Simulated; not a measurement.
## Collinear magnetic orders of EuGa2

Does EuGa2 prefer parallel or opposed moments?

Calculated with an electronic-structure code; PBEsol with U = 6 eV on Eu f; plane-wave spin-polarised DFT, collinear, default PAW files, self-consistent single point.

**1. The starting structure**

It takes space group P6/mmm (No. 191, hexagonal). Conventional cell: a = 4.345 Å, b = 4.345 Å, c = 4.520 Å, α = 90.00°, β = 90.00°, γ = 120.00°. Nearest to Eu lie 12 Ga at 3.38 Å. Nearest to Ga lie 3 Ga at 2.51 Å and 6 Eu at 3.38 Å. Farther neighbours are not listed.

**2. Order 1, typed as ferro +**

The first start has every moment pointing the same way.

The input, input.yaml:

```yaml
crystal:
  lattice:
    - [4.345, 0.0, 0.0]
    - [-2.1725, 3.7628803794, 0.0]
    - [0.0, 0.0, 4.52]
  atoms:
    - { symbol: Eu, position: [0.0, 0.0, 0.0], spin: 7.0 }
    - { symbol: Ga, position: [0.3333333333, 0.6666666667, 0.5] }
    - { symbol: Ga, position: [0.6666666667, 0.3333333333, 0.5] }
magnetization:
  spin_polarized: true
kpoints:
  mp_grid: { grid: [10, 10, 10] }
hamiltonian:
  xc: pbesol
  hubbard:
    sites: [{ species: Eu, l: f, u_eff: 6.0 }]
    projectors: ortho-atomic
scf:
  occupations: { method: fermi_dirac, width: 0.1 }
  lower_state_search: "off"
checkpoint:
  write: ground.run
  compress: false
  write_wavefunctions: false
  write_every: 100000
```

The run is started by

```console
dft run input.yaml --threads 4 --pin off --max-ram 8192MiB --backend cpu --events-out ev --progress --plain --runs-dir out
```

Numbers of over 12 decimals in the logs are rounded to 6 here.

Log:

```text
Engine: dft, aarch64-unknown-linux-gnu
Pseudopotentials: kind: paw
Pseudopotential: Eu, paw, valence charge 17, recommended cutoff 420 eV (normal), Eu.paw
Pseudopotential: Ga, paw, valence charge 13, recommended cutoff 420 eV (normal), Ga.paw
Functional definition: PBEsol
  exchange = pbesol_x
  correlation = pbesol_c
Crystal: 3 atoms, lattice volume = 73.901 Å³
Basis set: ecut = 420 eV, 1461 PW (Γ)
Bands: 30, of which v1, the nominal top of the filled ones, is band 22 counted from 1 (21 counted from 0)
Symmetry: 24 space group operations
Space group: P6/mmm (ITA 191), of the structure as read, at distance tolerance 4.2e-5 Å
Magnetic group: BNS 191.233 (UNI 1463), of the structure as read, at distance tolerance 4.2e-5 Å
k-points: 84 of 1000
Non-local potential: Eu, projectors of the file, l = 0: 3, l = 1: 2, l = 2: 2, l = 3: 3
Non-local potential: Ga, projectors of the file, l = 0: 2, l = 1: 2, l = 2: 3, l = 3: 1
PAW form: soft (Blöchl's): semilocal exchange-correlation on the pseudo side does not see the compensation charge
PAW frozen core: Eu, regenerated for the run's functional, and the local potential with it (the file was generated under x = pbe(κ = 0.804, μ = 0.219515), c = pbe(β = 0.066725))
PAW frozen core: Ga, regenerated for the run's functional, and the local potential with it (the file was generated under x = pbe(κ = 0.804, μ = 0.219515), c = pbe(β = 0.066725))
PAW one-centre angular grid: Eu, 590 points (default); XC on 64 Gauss nodes
PAW one-centre angular grid: Ga, 590 points (default); XC on 64 Gauss nodes
Initial density: superposition of atomic densities (chi_scale 0.1, normalization cell)
Starting moments: Σ|m| = 7 μB on 1 of 3 sites
Initial wavefunctions: pseudopotential atomic-orbital guess
Functional: x = pbesol(κ = 0.804, μ = 0.123457), c = pbesol(β = 0.046)
SCF iter   1: F=—  HF=-16150.441840 eV  |F-HF|=—  |Δ(HF+E_count)|=         —  Δρ=2.40e-1 (↑2.40e-1 ↓1.80e-1)  dr2=2.82e0  dr2_m=2.97e1  M=7.700 μB ∫|m|=7.747 μB  β_m=1.00  ethr=3.10e-3  ⟨swp⟩=5.7  Hψ=19570  notcnv=0
preconditioner: auto → Kerker (q_TF=auto, 2.493 Å⁻¹)  [metal: Δε(μ)=0.024 eV  Ē_g=14.508 eV  σ=0.100 eV  W_gap=0.06  n_scr=20 (ndim 8)  ℏωp=27.7 eV  f_vac=0.000  D(μ)=1.73/eV (n_scr^D=8)]
spin=Collinear: Kerker preconditioning applied to the charge; magnetization (m = ρ↑ − ρ↓) channel mixes plain (no charge-response kernel on spin).
SCF iter   2: F=—  HF=-16142.069631 eV  |F-HF|=—  |Δ(HF+E_count)|=    8.37e0  Δρ=4.37e-2 (↑4.37e-2 ↓2.06e-2)  dr2=6.63e-1  dr2_m=6.04e-1  M=7.476 μB ∫|m|=7.538 μB  β_m=1.00  ethr=3.10e-3  ⟨swp⟩=3.3  Hψ=13641  notcnv=0  defer=351
SCF iter   3: F=—  HF=-16146.777750 eV  |F-HF|=—  |Δ(HF+E_count)|=    4.71e0  Δρ=1.10e-2 (↑1.10e-2 ↓7.79e-3)  dr2=2.03e-1  dr2_m=1.06e-2  M=7.353 μB ∫|m|=7.407 μB  β_m=1.00  ethr=1.54e-3  ⟨swp⟩=3.5  Hψ=13085  notcnv=0  defer=387
SCF iter   4: F=—  HF=-16148.567219 eV  |F-HF|=—  |Δ(HF+E_count)|=    1.79e0  Δρ=1.13e-2 (↑1.13e-2 ↓2.16e-3)  dr2=6.28e-2  dr2_m=2.24e-2  M=7.279 μB ∫|m|=7.330 μB  β_m=0.30  ethr=4.73e-4  ⟨swp⟩=3.4  Hψ=10434  notcnv=0  defer=385
SCF iter   5: F=—  HF=-16150.809104 eV  |F-HF|=—  |Δ(HF+E_count)|=    2.24e0  Δρ=5.12e-3 (↑2.02e-3 ↓5.12e-3)  dr2=3.11e-2  dr2_m=2.97e-3  M=7.295 μB ∫|m|=7.342 μB  β_m=1.00  ethr=1.46e-4  ⟨swp⟩=3.0  Hψ=11279  notcnv=0  defer=383
SCF iter   6: F=—  HF=-16151.574987 eV  |F-HF|=—  |Δ(HF+E_count)|=   7.66e-1  Δρ=2.53e-3 (↑2.53e-3 ↓2.47e-3)  dr2=1.40e-2  dr2_m=1.90e-4  M=7.275 μB ∫|m|=7.318 μB  β_m=1.00  ethr=7.24e-5  ⟨swp⟩=2.5  Hψ=9352  notcnv=0  defer=381
SCF iter   7: F=—  HF=-16151.906694 eV  |F-HF|=—  |Δ(HF+E_count)|=   3.32e-1  Δρ=1.26e-3 (↑1.26e-3 ↓1.24e-3)  dr2=1.69e-3  dr2_m=3.60e-4  M=7.262 μB ∫|m|=7.305 μB  β_m=1.00  ethr=3.25e-5  ⟨swp⟩=2.4  Hψ=9246  notcnv=0  defer=375
SCF iter   8: F=—  HF=-16152.029077 eV  |F-HF|=—  |Δ(HF+E_count)|=   1.22e-1  Δρ=7.21e-4 (↑7.21e-4 ↓6.40e-4)  dr2=4.94e-4  dr2_m=1.03e-4  M=7.262 μB ∫|m|=7.305 μB  β_m=1.00  ethr=3.93e-6  ⟨swp⟩=2.3  Hψ=9635  notcnv=0  defer=373
SCF iter   9: F=—  HF=-16152.082268 eV  |F-HF|=—  |Δ(HF+E_count)|=   5.32e-2  Δρ=1.43e-3 (↑1.43e-3 ↓2.11e-4)  dr2=8.81e-4  dr2_m=4.37e-4  M=7.259 μB ∫|m|=7.303 μB  β_m=0.30  ethr=1.15e-6  ⟨swp⟩=2.5  Hψ=9129  notcnv=0  defer=373
Mixer restart at iter 9: flushing history
spin-set hold released at iteration 9 (site moments contracting): the magnetisation degrees of freedom join the quasi-Newton model from the next iteration; the mixer history was flushed
SCF iter  10: F=—  HF=-16152.108435 eV  |F-HF|=—  |Δ(HF+E_count)|=   2.62e-2  Δρ=3.74e-4 (↑3.41e-4 ↓3.74e-4)  dr2=1.29e-5  dr2_m=8.15e-5  M=7.262 μB ∫|m|=7.305 μB  β_m=0.65  ethr=1.15e-6  ⟨swp⟩=2.0  Hψ=8399  notcnv=0  defer=373
SCF iter  11: F=—  HF=-16152.137388 eV  |F-HF|=—  |Δ(HF+E_count)|=   2.90e-2  Δρ=2.53e-3 (↑2.53e-3 ↓2.39e-4)  dr2=3.09e-3  dr2_m=1.27e-3  M=7.256 μB ∫|m|=7.298 μB  β_m=0.51  ethr=3.01e-8  ⟨swp⟩=3.6  Hψ=14273  notcnv=0  defer=370
SCF iter  12: F=—  HF=-16152.135636 eV  |F-HF|=—  |Δ(HF+E_count)|=   1.75e-3  Δρ=2.95e-4 (↑2.95e-4 ↓2.27e-4)  dr2=2.28e-6  dr2_m=4.61e-5  M=7.261 μB ∫|m|=7.304 μB  β_m=0.75  ethr=3.01e-8  ⟨swp⟩=3.3  Hψ=13190  notcnv=0  defer=369
SCF iter  13: F=—  HF=-16152.135668 eV  |F-HF|=—  |Δ(HF+E_count)|=   3.24e-5  Δρ=9.86e-5 (↑9.86e-5 ↓4.34e-5)  dr2=1.86e-6  dr2_m=3.33e-6  M=7.261 μB ∫|m|=7.304 μB  β_m=0.88  ethr=5.31e-9  ⟨swp⟩=2.0  Hψ=8600  notcnv=0  defer=366
SCF iter  14: F=—  HF=-16152.135669 eV  |F-HF|=—  |Δ(HF+E_count)|=   7.71e-7  Δρ=6.63e-6 (↑6.03e-6 ↓6.63e-6)  dr2=7.97e-8  dr2_m=5.64e-9  M=7.261 μB ∫|m|=7.304 μB  β_m=0.77  ethr=2.33e-10  ⟨swp⟩=7.7  Hψ=25802  notcnv=0
iter 15 met the thresholds in force, and the SCF goes on: an eigenvalue changes by 0.73 meV, over its tolerance of 0.50 meV (output.eigenvalues, Limitations)
SCF iter  15: F=-16152.135669 eV  HF=-16152.135669 eV  |F-HF|=3.46e-8  |Δ(HF+E_count)|=   5.58e-8  Δρ=3.31e-6 (↑3.23e-6 ↓3.31e-6)  dr2=3.14e-8  dr2_m=1.77e-9  M=7.261 μB ∫|m|=7.304 μB  β_m=0.71  ethr=1.85e-10  ⟨swp⟩=3.5  Hψ=11882  notcnv=0
SCF iter  16: F=-16152.135669 eV  HF=-16152.135669 eV  |F-HF|=3.75e-9  |Δ(HF+E_count)|=   7.84e-9  Δρ=1.31e-6 (↑1.31e-6 ↓1.31e-6)  dr2=1.08e-8  dr2_m=1.51e-10  M=7.261 μB ∫|m|=7.304 μB  ethr=7.30e-11  ⟨swp⟩=1.5  Hψ=13999  notcnv=0
SCF 1 converged in 16 iterations: F = -16152.135669 eV  dr2 = 1.08e-8
  greatest PAW one-centre occupation: 1.000 electrons in one spin orbital (limit 2), on the Eu atom at site 0 (counted from 0), in its partial waves of l = 0
SCF converged after 16 iterations
an eigenvalue changed by more than its tolerance at an iteration that met the thresholds in force, so the SCF went on 1 time: the last check found none over its tolerance
Magnetization: 7.2614 μB (25.1307 up, 17.8693 down)
Absolute magnetization: 7.3022 μB (∫|ρ↑−ρ↓|, with the PAW one-centre terms)
Spin contamination: 0.0303 ħ² per cell (⟨S²⟩ above its minimum at these occupations)
Per-site moments (μB) at R_I (Å): [(6.974033, 1.392797), (0.0024707, 1.034792), (0.0024707, 1.034792)]
Free energy (F): -16152.135669 eV
Harris-Foulkes:  -16152.135669 eV  (|F-HF|=3.75e-9)
Internal energy: -16152.076723 eV  (E = F + TS)
E sigma→0 (E₀):  -16152.106196 eV
Entropy (-TS):   -0.058946 eV (-19.649 meV/atom)
Fermi energy:    9.498897 eV
--- Per-component energies (eV) ---
  E_band       = -101.669097
  E_kinetic    = 581.356534
  E_local      = -5832.884376  (includes V_loc(G=0)·N_el)
  E_nonlocal   = 1330.456780
  E_hartree    = 2600.370609
  E_xc         = -312.597621
  E_vxc        = -317.956167  (∫ρ·V_xc dr)
  E_hubbard    = 0.180938  (on-site DFT+U / exact-exchange correction)
  E_vhub       = -20.489603  (the Hubbard potential's part of the band-sum identity)
  E_paw        = -10185.094493  (= ΣΔE_a)
  E_vpaw       = -1042.891761  (= ΣTr[D̂ρ^β])
  E_aug_tail   = -0.000254  (compensation charges beyond the density's cutoff)
  E_ewald      = -4336.177625
  E_core_change = 2.312787  (= ΣΔE_core)
  E_smearing   = -0.058946  (= −TS)
  E_closure    = 0.000000  (closes the sum)
  Σ components = -16152.135669   (vs F -16152.135669, Δ=0.00e0)
Occupation matrices written to <dir>
```

Run time: 14 s. Hardware: 4 threads of Arm Neoverse V1, shared host; peak memory 0.63 GiB.

In the SCF lines HF is the Harris–Foulkes energy and dr2 the Hartree energy of the density residual, in eV; the loop may stop once dr2 is under the threshold and the program's other checks hold. Hψ counts applications of the Hamiltonian.

Site moment by atom:

```csv
atom,site moment (μB)
Eu1,6.97
Ga2,0.00
Ga3,0.00
```

The run ends ferromagnetic, with moments up to 6.97 μB.

**3. Order 2, typed as antiferro q=(0,1/2,1/2) +−**

Wavevectors q are in fractions of the reciprocal vectors of the first cell as typed.

Now an order with opposed moments, at the same cutoff and smearing.

This order needs a doubled cell of 6 atoms.

input.yaml, the sections that differ from step 2:

```yaml
crystal:
  lattice:
    - [4.345, 0.0, 0.0]
    - [-4.345, 7.5257607588, 0.0]
    - [-2.1725, 3.7628803794, 4.52]
  atoms:
    - { symbol: Eu, position: [0.0, 0.0, 0.0], spin: 7.0 }
    - { symbol: Eu, position: [0.0, 0.5, 0.0], spin: -7.0 }
    - { symbol: Ga, position: [0.3333333333, 0.0833333333, 0.5] }
    - { symbol: Ga, position: [0.3333333333, 0.5833333333, 0.5] }
    - { symbol: Ga, position: [0.6666666667, 0.9166666666, 0.5] }
    - { symbol: Ga, position: [0.6666666667, 0.4166666666, 0.5] }
kpoints:
  mp_grid: { grid: [10, 5, 10] }
output:
  write_density: true
  write_potential: true
  elf: true
  volumetric_format: npy
# magnetization, hamiltonian, scf, checkpoint: as in step 2
```

Log:

```text
[...]
Crystal: 6 atoms, lattice volume = 147.801 Å³
Basis set: ecut = 420 eV, 2909 PW (Γ)
Bands: 60, of which v1, the nominal top of the filled ones, is band 43 counted from 1 (42 counted from 0)
Symmetry: 8 space group operations
[...]
k-points: 93 of 500
[...]
Starting moments: Σ|m| = 14 μB on 2 of 6 sites
Starting magnetic order: antiferromagnet; a translation exchanges its spin sublattices: spin-degenerate at every k-point
[...]
SCF iter   1: F=—  HF=-32300.861755 eV  |F-HF|=—  |Δ(HF+E_count)|=         —  Δρ=2.12e-1 (↑2.12e-1 ↓2.12e-1)  dr2=5.58e0  dr2_m=5.96e1  M=0.000 μB ∫|m|=14.905 μB  β_m=1.00  ethr=3.10e-3  ⟨swp⟩=5.7  Hψ=22732  notcnv=0  defer=106
[...]
SCF iter  10: F=—  HF=-32304.196340 eV  |F-HF|=—  |Δ(HF+E_count)|=   5.86e-2  Δρ=3.62e-4 (↑3.62e-4 ↓3.62e-4)  dr2=9.44e-5  dr2_m=1.56e-4  M=0.000 μB ∫|m|=14.318 μB  β_m=0.30  ethr=2.04e-7  ⟨swp⟩=3.0  Hψ=11247  notcnv=0  defer=616
[...]
spin-set hold released at iteration 10 (settled: charge residual and site-moment steps within their bounds): the magnetisation degrees of freedom join the quasi-Newton model from the next iteration; the mixer history was flushed
SCF iter  11: F=—  HF=-32304.225383 eV  |F-HF|=—  |Δ(HF+E_count)|=   2.90e-2  Δρ=3.76e-4 (↑3.76e-4 ↓3.76e-4)  dr2=1.09e-4  dr2_m=1.67e-4  M=0.000 μB ∫|m|=14.317 μB  β_m=0.65  ethr=1.10e-7  ⟨swp⟩=2.6  Hψ=9191  notcnv=0  defer=616
[...]
SCF iter  16: F=-32304.254788 eV  HF=-32304.254788 eV  |F-HF|=1.86e-8  |Δ(HF+E_count)|=   9.49e-8  Δρ=2.08e-6 (↑2.08e-6 ↓2.08e-6)  dr2=2.67e-8  dr2_m=3.19e-9  M=0.000 μB ∫|m|=14.315 μB  ethr=1.14e-10  ⟨swp⟩=3.4  Hψ=13196  notcnv=0
SCF 1 converged in 16 iterations: F = -32304.254788 eV  dr2 = 2.67e-8
[...]
SCF converged after 16 iterations
Magnetization: 0.0000 μB (43.0000 up, 43.0000 down)
Absolute magnetization: 14.3159 μB (∫|ρ↑−ρ↓|, with the PAW one-centre terms)
[...]
Per-site moments (μB) at R_I (Å): [(6.948881, 1.392797), (-6.948881, 1.392797), (-1.9315073377734797e-16, 1.034792), (8.642513412970567e-18, 1.034792), (2.7160362214208208e-17, 1.034792), (6.524905706326051e-17, 1.034792)]
Free energy (F): -32304.254788 eV
[...]
Internal energy: -32304.132218 eV  (E = F + TS)
E sigma→0 (E₀):  -32304.193503 eV
Entropy (-TS):   -0.122570 eV (-20.428 meV/atom)
Fermi energy:    9.486549 eV
[...]
--- Band table (eV; the first three rows and the last of 186) ---
  k-point 0 ↑: bands = [... 39 lower, 8.5731, 8.8961, 9.4071, 9.4241, 9.5154, 10.0295, 10.4949, 11.7491, ... 13 higher]
  k-point 1 ↑: bands = [... 39 lower, 8.6984, 8.8319, 8.9241, 9.4789, 9.4958, 10.5329, 10.7599, 11.4500, ... 13 higher]
  k-point 2 ↑: bands = [... 39 lower, 8.3804, 9.0035, 9.3268, 9.6840, 9.7028, 10.6412, 10.9161, 11.6700, ... 13 higher]
  k-point 92 ↓: bands = [... 39 lower, 7.9077, 7.9351, 8.3102, 9.3886, 9.5297, 11.3706, 11.4876, 12.6365, ... 13 higher]
Occupation matrices written to <dir>
```

Run time: 29 s. Hardware: 4 threads; peak memory 1.5 GiB.

Site moment by atom:

```csv
atom,site moment (μB)
Eu1,6.95
Eu2,-6.95
Ga3,0.00
Ga4,0.00
Ga5,0.00
Ga6,0.00
```

The run ends antiferromagnetic, with moments up to 6.95 μB, 2.76 meV an atom above the first run in free energy.

**4. Run 3 (antiferro q=(0,0,1/2) +−)**

The density is converged from the given moments; the state reached depends on that start.

This order needs a doubled cell of 6 atoms.

This run holds the same structure in another cell (b 8.690 → 4.345 Å, c 6.270 → 9.040 Å, α 46.1 → 90.0°, β 110.3 → 90.0°).

input.yaml, the sections that differ from step 3:

```yaml
crystal:
  lattice:
    - [4.345, 0.0, 0.0]
    - [-2.1725, 3.7628803794, 0.0]
    - [0.0, 0.0, 9.04]
  atoms:
    - { symbol: Eu, position: [0.0, 0.0, 0.0], spin: 7.0 }
    - { symbol: Eu, position: [0.0, 0.0, 0.5], spin: -7.0 }
    - { symbol: Ga, position: [0.3333333333, 0.6666666667, 0.25] }
    - { symbol: Ga, position: [0.3333333333, 0.6666666667, 0.75] }
    - { symbol: Ga, position: [0.6666666667, 0.3333333333, 0.25] }
    - { symbol: Ga, position: [0.6666666667, 0.3333333333, 0.75] }
kpoints:
  mp_grid: { grid: [10, 10, 5] }
# magnetization, hamiltonian, scf, checkpoint: as in step 3
# output: removed
```

Log:

```text
[...]
Crystal: 6 atoms, lattice volume = 147.801 Å³
Basis set: ecut = 420 eV, 2905 PW (Γ)
Bands: 60, of which v1, the nominal top of the filled ones, is band 43 counted from 1 (42 counted from 0)
[... 1 set-up line left out ...]
[...]
k-points: 42 of 500
[...]
Starting moments: Σ|m| = 14 μB on 2 of 6 sites
[...]
Per-site moments (μB) at R_I (Å): [(6.952649, 1.392797), (-6.952649, 1.392797), (-5.215636121904283e-16, 1.034792), (6.70608475677642e-16, 1.034792), (4.2289817497942484e-16, 1.034792), (-1.1708407356663917e-16, 1.034792)]
Free energy (F): -32304.254563 eV
[...]
Internal energy: -32304.131860 eV  (E = F + TS)
E sigma→0 (E₀):  -32304.193211 eV
Entropy (-TS):   -0.122702 eV (-20.450 meV/atom)
Fermi energy:    9.478353 eV
[...]
Occupation matrices written to <dir>
[key lines of the parts left out:]
SCF converged after 15 iterations
Magnetization: 0.0000 μB (43.0000 up, 43.0000 down)
```

It took 14 s on 4 threads; peak memory 0.97 GiB; 52 s of CPU time.

Site moment by atom:

```
atom  site moment (μB)
 Eu1              6.95
 Eu2             -6.95
 Ga3              0.00
 Ga4              0.00
 Ga5              0.00
 Ga6              0.00
```

The run ends antiferromagnetic, with moments up to 6.95 μB, 2.80 meV an atom above the first run in free energy.

**5. Order 4, typed as antiferro q=(0,1/2,0) +−**

A self-consistent run from these starting moments shows which magnetic state they lead to.

This order needs a doubled cell of 6 atoms.

This run holds the same structure in another cell (b 4.345 → 8.690 Å, c 9.040 → 4.520 Å).

input.yaml, the sections that differ from step 4:

```yaml
crystal:
  lattice:
    - [4.345, 0.0, 0.0]
    - [-4.345, 7.5257607588, 0.0]
    - [0.0, 0.0, 4.52]
  atoms:
    - { symbol: Eu, position: [0.0, 0.0, 0.0], spin: 7.0 }
    - { symbol: Eu, position: [0.0, 0.5, 0.0], spin: -7.0 }
    - { symbol: Ga, position: [0.3333333333, 0.3333333334, 0.5] }
    - { symbol: Ga, position: [0.3333333333, 0.8333333333, 0.5] }
    - { symbol: Ga, position: [0.6666666667, 0.1666666666, 0.5] }
    - { symbol: Ga, position: [0.6666666667, 0.6666666666, 0.5] }
kpoints:
  mp_grid: { grid: [10, 5, 10] }
# magnetization, hamiltonian, scf, checkpoint: as in step 4
```

Log:

```text
[...]
Crystal: 6 atoms, lattice volume = 147.801 Å³
Basis set: ecut = 420 eV, 2917 PW (Γ)
Bands: 60, of which v1, the nominal top of the filled ones, is band 43 counted from 1 (42 counted from 0)
[... 1 set-up line left out ...]
[...]
k-points: 108 of 500
[...]
Starting moments: Σ|m| = 14 μB on 2 of 6 sites
[...]
Per-site moments (μB) at R_I (Å): [(6.956317, 1.392797), (-6.956317, 1.392797), (-0.00472184, 1.034792), (0.00472184, 1.034792), (0.00472184, 1.034792), (-0.00472184, 1.034792)]
Free energy (F): -32304.260897 eV
[...]
Internal energy: -32304.141440 eV  (E = F + TS)
E sigma→0 (E₀):  -32304.201168 eV
Entropy (-TS):   -0.119457 eV (-19.909 meV/atom)
Fermi energy:    9.484806 eV
[...]
Occupation matrices written to <dir>
[key lines of the parts left out:]
SCF converged after 15 iterations
Magnetization: 0.0000 μB (43.0000 up, 43.0000 down)
```

Wall time 62 s (4 threads); peak memory 1.8 GiB; 4 min of CPU time.

The run ends antiferromagnetic, with moments up to 6.96 μB, 1.74 meV an atom above the first run in free energy.

**6. The states side by side**

Lowest of the starts tried; no proof of the ground state. Ranking, by row:

```
               typed order        final state  order kept  energy over the lowest (meV an atom)  energy (meV a magnetic atom)  largest moment (μB)  net moment (μB a cell)  atoms
                   ferro +      ferromagnetic         yes                                     0                             0                6.974                   7.261      3
  antiferro q=(0,1/2,0) +-  antiferromagnetic         yes                                  1.74                          5.22                6.956                       0      6
antiferro q=(0,1/2,1/2) +-  antiferromagnetic         yes                                 2.758                         8.275                6.949                       0      6
  antiferro q=(0,0,1/2) +-  antiferromagnetic         yes                                 2.796                         8.387                6.953                       0      6
```

**7. Do the couplings give these energies?**

Couplings from a run on the lowest state (constrained moments), for some of the shells:

```csv
pair,distance (Å),mean J (meV),range within the shell (meV)
Eu–Eu,4.34,0.365,0
Eu–Eu,4.52,0.934,0
Eu–Eu,6.27,0.0568,0
Eu–Eu,7.53,-0.0639,0
Eu–Eu,8.69,-0.0608,0
Eu–Eu,8.78,0.114,0
Eu–Eu,9.04,0.00661,0
Eu–Eu,9.80,0.00524,0
```

With E = −Σ J e·e over ordered pairs, summed pair by pair out to 11.50 Å, the orders cost (meV a magnetic atom):

```
               typed order  self-consistent  from the couplings
                   ferro +              0.0                 0.0
  antiferro q=(0,1/2,0) +-              5.2                 5.4
antiferro q=(0,1/2,1/2) +-              8.3                 7.9
  antiferro q=(0,0,1/2) +-              8.4                 8.0
```

**8. Summary of results**

```json
{
 "lowest state found": "ferromagnetic (typed ferro +)",
 "largest site moment in that state": "6.97 μB",
 "net moment a cell in that state": "7.26 μB",
 "next state": "antiferromagnetic, 5.22 meV a magnetic atom higher"
}
```

What this shows: Of the runs that finished, the ferromagnetic state from the start «ferro +» lies lowest, with moments up to 6.97 μB, 5.2 meV a magnetic atom below the next, an antiferromagnetic state. The moments on Eu change by no more than 1 % between the orders, so they keep their size. The couplings rank the orders as the self-consistent runs do; the largest miss is 0.435 meV, on an order at 8.39 meV.

What this leaves open: Only free energies at a smearing of 0.1 eV are compared; with states at the Fermi level the differences shift at zero width. Only the starts of this study were tried, which is no proof of the ground state: further patterns and wavevectors are not in the ranking. The cell is a database entry; whether it is the phase that this substance takes at low temperature was not checked, so the results belong to this structure alone. The program's own search for lower states was off in the run that this rests on. The 4f shell is half filled, so it carries no orbital moment to first order.

[Logs and program files are shortened in this print: banners, set-up blocks, solver, clock and traceback lines can be left out without a mark of their own.]

[Logs are printed without paths, hosts, clocks, repeated set-up lines and the standing remarks that a program may print on its own settings, such as how far it seeks lower states.]

[Hosts, paths, dates, database ids (printed as entryN), source tags and the programs' standing remarks are cut or masked in the printed files.]

[Where a cell is said to come from a database of computed structures, the database is the Materials Project.]
